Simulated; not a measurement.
# C_O in SrO (Fm-3m): charge-transition levels and formation energies

Wanted: the transition levels of a substitutional impurity in SrO (Fm-3m), from a cell of 54 host atoms with 1 O taken out and 1 C put in.

Main program and level: unnamed code; place-levels on r2SCAN runs: charge-transition levels and formation energies with image-charge correction and potential alignment at the atomic sites; PAW set soft_1.

### 1. The starting structure

The cell holds 54 atoms: 27 Sr, 26 O and 1 C. Its edges and angles: a = 10.947 Å, b = 10.947 Å, c = 10.947 Å, α = 60.0°, β = 60.0°, γ = 60.0°. It derives from SrO (space group Fm-3m). Nearest the centre at fractional (0.667, 0.667, 0.333): C52 at 0.00 Å, Sr27 at 2.58 Å, Sr33 at 2.58 Å, Sr31 at 2.58 Å, Sr43 at 2.58 Å, Sr45 at 2.58 Å, Sr49 at 2.58 Å, O46 at 3.65 Å.

Screening for the image-charge correction: ε∞ = 3.86, ε0 = 21.43, computed on the host (DFPT, PBEsol, on the r2SCAN cell), and a cell off the functional's own equilibrium shifts the ionic part.

The cell's shortest repeat is 10.9 Å.

### 2. What was run first

A transition level is the Fermi level at which two charge states cost the same, so each charge needs its own total energy, at its own relaxed structure.

Each atom starts 0.05 Å or so off its site in a random direction: a symmetric start keeps its symmetry, and would miss off-centre moves and Jahn–Teller distortions. Forces are taken at one point at (¼, ¼, ¼). The cell holds 2 electrons more than the neutral one, with a uniform background that keeps it neutral on the whole.

The sampling was tested on the host first: at the k-points planned (1x1x1 shifted 0.25 0.25 0.25) its energy lies 0.003 eV an atom from the dense-mesh value, under the bound of 0.02 eV set for this test; that bounds the host's error, not the defect's.

One state's input; the others differ in charge, spin, start and seed, and in occupations where the table says so.

Contents of qm2.relax/input.yaml:

```yaml
crystal:
  lattice:
    - [0.0, 7.74040792, 7.74040792]
    - [7.74040792, 0.0, 7.74040792]
    - [7.74040792, 7.74040792, 0.0]
  atoms:
    - { symbol: Sr, position: [0.16666667, 0.16666667, 0.16666667] }
    - { symbol: O, position: [0.0, 0.0, 0.0] }
[... 7 atom lines left out ...]
    - { symbol: O, position: [0.0, 0.33333333, 0.33333333] }
[... 3 atom lines left out ...]
    - { symbol: O, position: [0.0, 0.66666667, 0.0] }
[... 1 atom line left out ...]
    - { symbol: O, position: [0.0, 0.66666667, 0.33333333] }
[... 5 atom lines left out ...]
    - { symbol: O, position: [0.33333333, 0.0, 0.33333333] }
[... 4 atom lines left out ...]
    - { symbol: Sr, position: [0.5, 0.5, 0.5] }
[... 3 atom lines left out ...]
    - { symbol: Sr, position: [0.5, 0.83333333, 0.16666667] }
[... 1 atom line left out ...]
    - { symbol: Sr, position: [0.5, 0.83333333, 0.5] }
    - { symbol: O, position: [0.33333333, 0.66666667, 0.33333333] }
[... 1 atom line left out ...]
    - { symbol: O, position: [0.33333333, 0.66666667, 0.66666667] }
[... 1 atom line left out ...]
    - { symbol: O, position: [0.66666667, 0.0, 0.0] }
    - { symbol: Sr, position: [0.83333333, 0.16666667, 0.5] }
    - { symbol: O, position: [0.66666667, 0.0, 0.33333333] }
[... 2 atom lines left out ...]
    - { symbol: Sr, position: [0.83333333, 0.5, 0.16666667] }
[... 1 atom line left out ...]
    - { symbol: Sr, position: [0.83333333, 0.5, 0.5] }
    - { symbol: O, position: [0.66666667, 0.33333333, 0.33333333] }
[... 1 atom line left out ...]
    - { symbol: O, position: [0.66666667, 0.33333333, 0.66666667] }
    - { symbol: Sr, position: [0.83333333, 0.83333333, 0.16666667] }
    - { symbol: O, position: [0.66666667, 0.66666667, 0.0] }
[... 1 atom line left out ...]
    - { symbol: C, position: [0.66666667, 0.66666667, 0.33333333] }
[... 1 atom line left out ...]
    - { symbol: O, position: [0.66666667, 0.66666667, 0.66666667] }
  host:
    repeats: [3, 3, 3]
    atoms:
      - { symbol: Sr, position: [0.5, 0.5, 0.5] }
      - { symbol: O, position: [0.0, 0.0, 0.0] }
total_charge: -2
basis:
  ecutwfc: 500
  xc_grid: 2
hamiltonian:
  xc: r2scan
  pseudopotentials: { kind: paw, paw: { folder: soft_1 } }
kpoints:
  mp_grid: { grid: [1, 1, 1], shift: [0.25, 0.25, 0.25] }
scf:
  occupations: { method: fixed }
  max_iter: 80
output:
  forces: true
  charged_corrections:
    epsilon: 3.86
    static_epsilon: 21.43
    defect_position: [0.666667, 0.666667, 0.333333]
relax:
  f_tol: 0.02
  max_steps: 80
  random_displacement: { amplitude: 0.05, seed: 2883 }
checkpoint:
  write: "../qm2.relax.run"
  compress: false
  write_wavefunctions: true
  write_every: 100000
```

Started as:

```console
$ dft run input.yaml --threads 4 --pin off --max-ram 15073MiB --backend cpu --events-out ev --progress --plain --runs-dir out
```

The relaxed structure is kept and the sampling changed to a 2×2×2 shifted mesh.

The run of this state that the levels use, under r2SCAN:

Contents of qm2.point/input.yaml:

```yaml
crystal:
  checkpoint: "../qm2.relax.run"
  host: checkpoint
total_charge: -2
basis:
  ecutwfc: 500
  xc_grid: 2
hamiltonian:
  xc: r2scan
  pseudopotentials: { kind: paw, paw: { folder: soft_1 } }
kpoints:
  mp_grid: { grid: [2, 2, 2], shift: [0.5, 0.5, 0.5] }
scf:
  occupations: { method: fermi_dirac, width: 0.01 }
  max_iter: 80
output:
  forces: true
  eigenvalues: true
  charged_corrections:
    epsilon: 3.86
    static_epsilon: 21.43
    defect_position: [0.666667, 0.666667, 0.333333]
  eigenstates: { localisation: true }
  populations: true
checkpoint:
  read: "../qm2.relax.run"
  write: "../qm2.point.run"
  compress: false
  write_wavefunctions: false
  write_every: 100000
```

Relaxations under r2SCAN at one point at (¼, ¼, ¼); times on 4 threads of Intel Xeon Platinum 8223CL at 3.00GHz (Skylake/Cascade Lake), shared host:

```tsv
charge	moment (μB)	occupations	outcome	steps	largest displacement against the far atoms (Å)	time
−2	0	fixed	converged	6	0.09	96 s
−1	1	fixed	converged	9	0.07	6.6 min
0	0	fixed	not converged	-	-	71 s
0	0	fermi-dirac	converged	7	0.08	2.4 min
0	2	fixed	converged	6	0.12	4.2 min
+1	1	fixed	converged	7	0.15	6.4 min
+1	3	fixed	converged	5	0.15	2.6 min
```

Single points under r2SCAN at a 2×2×2 shifted mesh; times on 4 threads of Intel Xeon Platinum 8223CL at 3.00GHz (Skylake/Cascade Lake), shared host:

```tsv
charge	moment (μB)	occupations	outcome	time
−2	0	fermi-dirac	converged	78 s
−1	1	fermi-dirac	converged	3.5 min
0	0	fermi-dirac	converged	98 s
0	2	fermi-dirac	converged	5.4 min
+1	1	fermi-dirac	converged	4.3 min
+1	3	fermi-dirac	converged	2.9 min
```

Distances (Å) from C52 to the nearest atoms after relaxation with r2SCAN:

```tsv
charge	moment (μB)	1.	2.	3.	4.	5.	6.
−2	0	Sr 2.57	Sr 2.57	Sr 2.57	Sr 2.57	Sr 2.57	Sr 2.57
−1	1	Sr 2.53	Sr 2.53	Sr 2.64	Sr 2.64	Sr 2.64	Sr 2.65
0	0	Sr 2.66	Sr 2.66	Sr 2.66	Sr 2.66	Sr 2.66	Sr 2.66
0	2	Sr 2.64	Sr 2.64	Sr 2.65	Sr 2.65	Sr 2.70	Sr 2.70
+1	1	Sr 2.73	Sr 2.73	Sr 2.73	Sr 2.73	Sr 2.73	Sr 2.73
+1	3	Sr 2.73	Sr 2.73	Sr 2.73	Sr 2.73	Sr 2.73	Sr 2.73
```

### 3. place-levels, r2SCAN

A charged cell interacts with its images and the background, and its potential has another zero than the host's. place-levels removes the first by a point-charge model, screened by the static dielectric constant since the ions have relaxed around the charge, and the second by comparing potentials at atoms far from the defect.

The host is a run of the defect-free crystal in the same cutoffs, grids and k-points, so that basis and sampling errors cancel in part in the differences. Its band edges come from a run of the primitive cell that searches the zone for them. Chemical potentials are energies per atom of O (O2 molecule) and C (diamond), run with the same functional and cutoff. Carbon is taken as diamond, which semilocal functionals can put about 0.1 eV an atom over graphite.

Contents of levels.point.yaml:

```yaml
host:
  run: host.point.run
  levels_from: { run: edges.point.run }
states: [qm2.point.run, qm1_M1.point.run, q0.point.run, q0_M2.point.run, qp1_M1.point.run, qp1_M3.point.run]
geometry_from:
  qm2.point.run: qm2.relax.run
  qm1_M1.point.run: qm1_M1.relax.run
  q0.point.run: q0.relax_smeared.run
  q0_M2.point.run: q0_M2.relax.run
  qp1_M1.point.run: qp1_M1.relax.run
  qp1_M3.point.run: qp1_M3.relax.run
chemical_potentials:
  O:
    energy: -565.989614
    dataset: <sha256 of the dataset>
  C:
    energy: -251.553391
    dataset: "<sha256 of the dataset>"
epsilon: 3.86
static_epsilon: 21.43
vertical:
  - { from: qm2.point.run, to: qm2.point_neutral.run }
  - { from: qm1_M1.point.run, to: qm1_M1.point_neutral.run }
  - { from: qp1_M1.point.run, to: qp1_M1.point_neutral.run }
  - { from: qp1_M3.point.run, to: qp1_M3.point_neutral.run }
```

Started as:

```console
$ dft place-levels levels.point.yaml -- --threads 4 --pin off --max-ram 15073MiB
```

Numbers of over 12 decimals in the logs are rounded to 6 here.

What it wrote:

```text
[... repeated set-up lines and file paths are left out, and long positions are rounded to six places ...]
(+1/0) 1.641 eV above the valence edge, 2.157 eV under the conduction edge
(0/-1) 2.624 eV above the valence edge, 1.175 eV under the conduction edge
(-1/-2) 3.569 eV above the valence edge, 0.230 eV under the conduction edge
formation energy of charge +1: +7.090 eV with the Fermi level at the valence edge
formation energy of charge 0: +8.732 eV with the Fermi level at the valence edge
formation energy of charge -1: +11.356 eV with the Fermi level at the valence edge
formation energy of charge -2: +14.924 eV with the Fermi level at the valence edge
vertical -2 to 0: no energy, since no alignment is typed
  the change from vertical[0].from (qm2.point.run) to vertical[0].to (qm2.point_neutral.run): by its potential at epsilon 3.86 it stands at 0.666 0.667 0.333, with an rms radius of about 2.3 Å (1.3 1.3 1.3 Å across the planes of the cell's vectors); [...]
vertical -1 to 0: no energy, since no alignment is typed
  the change from vertical[1].from (qm1_M1.point.run) to vertical[1].to (qm1_M1.point_neutral.run): by its potential at epsilon 3.86 it stands at 0.667 0.666 0.333, with an rms radius of about 2.3 Å (1.3 1.3 1.3 Å across the planes of the cell's vectors); [...]
vertical +1 to 0: no energy, since no alignment is typed
  the change from vertical[2].from (qp1_M1.point.run) to vertical[2].to (qp1_M1.point_neutral.run): by its potential at epsilon 3.86 it stands at 0.667 0.666 0.334, with an rms radius of about 1.6 Å (0.9 0.9 0.9 Å across the planes of the cell's vectors); [...]
vertical +1 to 0: no energy, since no alignment is typed
  the change from vertical[3].from (qp1_M3.point.run) to vertical[3].to (qp1_M3.point_neutral.run): by its potential at epsilon 3.86 it stands at 0.667 0.667 0.333, with an rms radius of about 1.4 Å (0.8 0.8 0.8 Å across the planes of the cell's vectors); [...]
  edges by r2scan of host.levels_from (edges.point.run), its mesh sampled to repeats of 32.84 Å (the valence edge +0.086 eV and the conduction edge -0.223 eV from those of the host's own run), gap 3.799 eV; the host is sampled to repeats of 21.89 Å
  the defect's cells are sampled to repeats of 21.89 Å, like sampling
  charge +1: -111116.9365 eV with its correction of +0.150 eV, at epsilon 21.43, aligned at sites: +0.0510 eV, mean over 21 atomic sites at or beyond 5.47 Å from the defect at [0.6667, 0.6667, 0.3333], with +0.000000 for the charge's moments and without [...]
  charge 0: +0.000 eV for its dipole among its images, +0.000 omitted
  charge -1: -111097.6392 eV with its correction of +0.097 eV, at epsilon 21.43, aligned at sites: +0.0020 eV, mean over 21 atomic sites at or beyond 5.47 Å from the defect at [0.6667, 0.6667, 0.3333], with +0.000000 for the charge's moments and without [...]
  charge -2: -111086.5546 eV with its correction of +0.439 eV, at epsilon 21.43, aligned at sites: -0.0204 eV, mean over 21 atomic sites at or beyond 5.47 Å from the defect at [0.6667, 0.6667, 0.3333], with -0.000000 for the charge's moments and without [...]
  charge +1: states[4] (qp1_M1.point.run) stands 0.567 eV higher, with a moment of 1.00 μB against 3.00
  charge 0: states[2] (q0.point.run) stands 1.250 eV higher, with a moment of 0.00 μB against 2.00
  states[2] (q0.point.run): levels filled in part (TS 0.028 eV): its energy is of no whole electron's
  of states[5] (qp1_M3.point.run): its alignment with the host at atomic sites is doubtful: the cell is too small to show whether the defect's potential has decayed: take a larger one; stability_check_not_made
  of states[3] (q0_M2.point.run): its alignment with the host at atomic sites is doubtful: the cell is too small to show whether the defect's potential has decayed: take a larger one; stability_check_not_made
  of states[1] (qm1_M1.point.run): its alignment with the host at atomic sites is doubtful: the cell is too small to show whether the defect's potential has decayed: take a larger one; stability_check_not_made
  of states[0] (qm2.point.run): it parts from the run that its charge is read beside by 2 carriers, of which the mean alone is read, by its potential at epsilon 3.86, taken for that of held ions (one typed too small widens it): that is narrow, but one of them [...]
  of states[4] (qp1_M1.point.run): its alignment with the host at atomic sites is doubtful: the cell is too small to show whether the defect's potential has decayed: take a larger one; stability_check_not_made
  of states[2] (q0.point.run): its alignment with the host at atomic sites is doubtful: the cell is too small to show whether the defect's potential has decayed: take a larger one
  of vertical[0].from (qm2.point.run): it parts from the run that its charge is read beside by 2 carriers, of which the mean alone is read, by its potential at epsilon 3.86, taken for that of held ions (one typed too small widens it): that is narrow, but one [...]
  vertical[0].to (qm2.point_neutral.run): levels filled in part (TS 0.028 eV): its energy is of no whole electron's
  of vertical[1].from (qm1_M1.point.run): stability_check_not_made
  vertical[1].to (qm1_M1.point_neutral.run): levels filled in part (TS 0.025 eV): its energy is of no whole electron's
  of vertical[2].from (qp1_M1.point.run): stability_check_not_made
  vertical[2].to (qp1_M1.point_neutral.run): levels filled in part (TS 0.028 eV): its energy is of no whole electron's
  of vertical[3].from (qp1_M3.point.run): stability_check_not_made
  vertical[3].to (qp1_M3.point_neutral.run): levels filled in part (TS 0.028 eV): its energy is of no whole electron's
```

Wall time 0.88 s (4 threads of Intel Xeon Platinum 8223CL at 3.00GHz (Skylake/Cascade Lake), shared host).

Levels between the charges placed, in eV above the valence top:

```tsv
	gap (eV)	(+1/0)	(0/−1)	(−1/−2)
r2SCAN	3.80	1.64	2.62	3.57
```

Corrections by state:

```tsv
charge	moment (μB)	image terms and alignment (eV)	band filling (eV)	ε used	over the lowest of its charge, as the program ranks them, band filling apart (eV)
+1	3.0	0.150	-	21.43	0.000
0	2.0	0.000	-	-	0.000
−1	1.0	0.097	-	21.43	0.000
−2	0.0	0.439	-	21.43	0.000
+1	1.0	0.148	-	21.43	0.567
0	0.0	0.000	-	-	1.250
```

The charged structures listed were also run neutral, and place-levels reads from each pair, by the potential or the spins, how wide the charge is by which they differ; that can be the carrier of either run.

```tsv
charge	rms radius (Å)	spread where it is widest against the cell (Å)	wide from (Å)	reading
+1	1.4	0.80	1.55	narrow
−1	2.3	1.33	1.55	narrow
−2	2.3	1.33	1.55	narrow
```

The neutral runs of these pairs need not share the spin of the lowest neutral state, and very wide values only mean spread over the cell.

From the program's caveats on the states, each cut to its opening words:

- charge +1 (3 μB), 0 (2 μB), −1 (1 μB), −2, +1 (1 μB), 0: its alignment with the host at atomic sites is doubtful: the cell is too small to show whether the defect's potential has decayed: take a larger one
- charge +1 (3 μB), 0 (2 μB), −1 (1 μB), +1 (1 μB): flagged: stability check not made
- charge −2: it parts from the run that its charge is read beside by 2 carriers, of which the mean alone is read, by its potential at epsilon 3.86, taken for that of held [...]

The host's formation energy from the elements is -2.976 eV per atom; it sets how far the chemical potentials can move.

Limit set by the element alone; other compounds of these elements are not counted. Chemical potentials from the elements' reference states: O 0.00 eV, Sr -5.95 eV, C 0.00 eV. Formation energy by charge state (O-rich; gap 3.80 eV):

```tsv
charge	at valence top (eV)	at conduction bottom (eV)	correction included (eV)
+1	7.09	10.89	0.15
0	8.73	8.73	0.00
−1	11.36	7.56	0.10
−2	14.92	7.33	0.44
```

```
Fermi level (eV)  lowest formation energy (eV)
            0.00                          7.09
            0.35                          7.44
            0.69                          7.78
            1.04                          8.13
            1.38                          8.47
            1.73                          8.73
            2.07                          8.73
            2.42                          8.73
            2.76                          8.59
            3.11                          8.25
            3.45                          7.90
            3.80                          7.33
```

Limit set by the element alone; other compounds of these elements are not counted. Chemical potentials from the elements' reference states: Sr 0.00 eV, O -5.95 eV, C 0.00 eV. Formation energies (Sr-rich), with the Fermi level at the valence top and at the conduction bottom (gap 3.80 eV):

```tsv
charge	at valence top (eV)	at conduction bottom (eV)	correction included (eV)
+1	1.14	4.94	0.15
0	2.78	2.78	0.00
−1	5.40	1.61	0.10
−2	8.97	1.38	0.44
```

(Fermi level (eV), lowest formation energy (eV)): (0.00, 1.14), (0.35, 1.48), (0.69, 1.83), (1.04, 2.17), (1.38, 2.52), (1.73, 2.78), (2.07, 2.78), (2.42, 2.78), (2.76, 2.64), (3.11, 2.30), (3.45, 1.95), (3.80, 1.38)

### 4. Results

```
gap of the host                                                          : 3.80 eV (r2SCAN)
level (plus 1/0)                                                         : 1.64 eV above the valence top
level (0/minus 1)                                                        : 2.62 eV above the valence top
level (minus 1/minus 2)                                                  : 3.57 eV above the valence top
lowest of the charges placed, just above the valence top (0.02 eV)       : +1
lowest of the charges placed, just below the conduction bottom (0.02 eV) : −2
lowest formation energy at mid-gap of the charges run, O-rich            : 8.73 eV
lowest formation energy at mid-gap of the charges run, Sr-rich           : 2.78 eV
```

What this shows: Of the charges placed (−2, −1, 0 and +1), the lowest changes at 1.64 eV (+1/0), 2.62 eV (0/−1) and 3.57 eV (−1/−2) above the valence top, in a gap of 3.80 eV. (−1/−2) lies nearer to a band edge than the share of the finite-size correction in it (0.34 eV), and that correction holds for a localised charge alone. Charges above +1 and below −2 were not placed, so these runs say nothing of levels that involve them. States placed: +1 at 3 μB and 1 μB; 0 at 2 μB and 0 μB; −1 at 1 μB; −2 at 0 μB. Other spin states or structures, where not listed, weren't placed. C is taken at its element; compounds, which aren't counted here, bound the chemical potentials and would shift these formation energies. The program doubts the alignment of potentials for at least one state, a sign that the cell is small. Limits: r2SCAN makes the gap too small and tends to spread out bound carriers; where a gas molecule sets a chemical potential or the host's formation energy, its binding is uncorrected.

[Logs are printed without paths, hosts, clocks, repeated set-up lines and the standing remarks that a program may print on its own settings, such as how far it seeks lower states.]

[Hosts, paths, dates, database ids (printed as entryN), source tags and the programs' standing remarks are cut or masked in the printed files.]

[Where a table of states has a column of steps, it counts the stored structures, which are thinned; the runs took as many ionic steps or more.]

[A defect's name tells the site on which it was built; relaxed atoms can leave that site.]

[For some hosts the program warned that the k-mesh of the response run may be too coarse for force constants and the static dielectric constant; such warnings are not shown here.]
